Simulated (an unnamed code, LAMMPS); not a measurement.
# Settings and their price: glassy 96GeO2-4K2O (mol %) (81 atoms)

Density of this cell: 3.62 g/cm³. The cell holds 81 atoms: 26 Ge, 2 K and 53 O. Cell: a = 10.886 Å, b = 10.886 Å, c = 10.886 Å, α = 90.0°, β = 90.0°, γ = 90.0°. 81 atoms (26 Ge, 2 K, 53 O) placed at random at 3.63 g/cm³, melted at 4000 K for 10 ps at fixed volume with the Morse and Coulomb pair potential with partial charges (Pedone, Malavasi, Menziani, Cormack and Segre, J. Phys. Chem. B 110, 11780 (2006)). Quenched from 4000 K to 300 K at 20 K/ps and fixed volume, held 10 ps at zero pressure.

Geometry: as built.

Reference run: Kohn-Sham DFT, PBE, PAW (set soft_2), plane waves (unnamed code), cutoff 420 eV, Γ point, gaussian smearing of 0.05 eV.

* r.m.s. force component: 1.181 eV/Å
* pressure: 6.677 GPa
* gap (highest filled to lowest empty level): 0.9435 eV
* SCF cycles: 9
* time: 32 s on 4 threads of Arm Neoverse V1, shared host

Q: Estimate how much each variant changes the results, and its time and memory.
- cutoff 250 eV
- own harder PAW set (930 eV)
- cutoff 600 eV
- functional r2SCAN (500 eV)
- support functions low
- k-mesh 2×2×2

Differences are against the plane-wave reference (Kohn-Sham DFT, PBE, PAW (set soft_2), plane waves), whose r.m.s. force component is 1.18 eV/Å. Energies are set beside the reference only for runs with its functional, potentials and electron count. The program adds a Pulay correction for the finite basis to its stress, so pressure follows the cutoff otherwise than in a code without one. Times are for 4 threads of Arm Neoverse V1, shared host. The reference's time includes ELF and grids, which some other runs skip.

```csv
run,"Δ force, r.m.s. (meV/Å)",share of r.m.s. force (%),Δ energy (meV/atom),Δ pressure (GPa),Δ gap (eV),cycles,time,host memory (GiB)
reference,-,-,-,-,-,9,32 s,1.8
cutoff 250 eV,242,20.5,1739,2.30,-0.115,10,14 s,1.1
own harder PAW set (930 eV),10.8,0.915,-,-0.275,0.0066,13,1.8 min,5.6
cutoff 600 eV,1.73,0.146,-4.93,-0.0301,0.0012,10,42 s,2.8
functional r2SCAN (500 eV),155,13.2,-,-5.45,0.514,10,62 s,3.5
support functions low,4.34,0.368,-7.91,-0.0931,0.001,14,2.6 min,2.9
k-mesh 2×2×2,10.9,0.919,-2.73,0.0309,0.0101,9,4.2 min,6.2
```

Among the changes of functional, dispersion, potentials or spin set against this reference, functional r2SCAN (500 eV) moves the forces most, by 155 meV/Å r.m.s. (13 %). Among numerical settings the force difference runs from 1.7 meV/Å (cutoff 600 eV) to 242 meV/Å (cutoff 250 eV). At 81 atoms the run with support functions low takes roughly 5.0 times the time of plane waves (whose run also made extra analyses, so the like-for-like ratio is larger), in 14 SCF cycles against 9. Differences between support functions and plane waves include what basis error the plane-wave run still has. 

[Logs are printed without paths, hosts, clocks, repeated set-up lines and the standing remarks that a program may print on its own settings, such as how far it seeks lower states.]

[Hosts, paths, dates, database ids (printed as entryN), source tags and the programs' standing remarks are cut or masked in the printed files.]
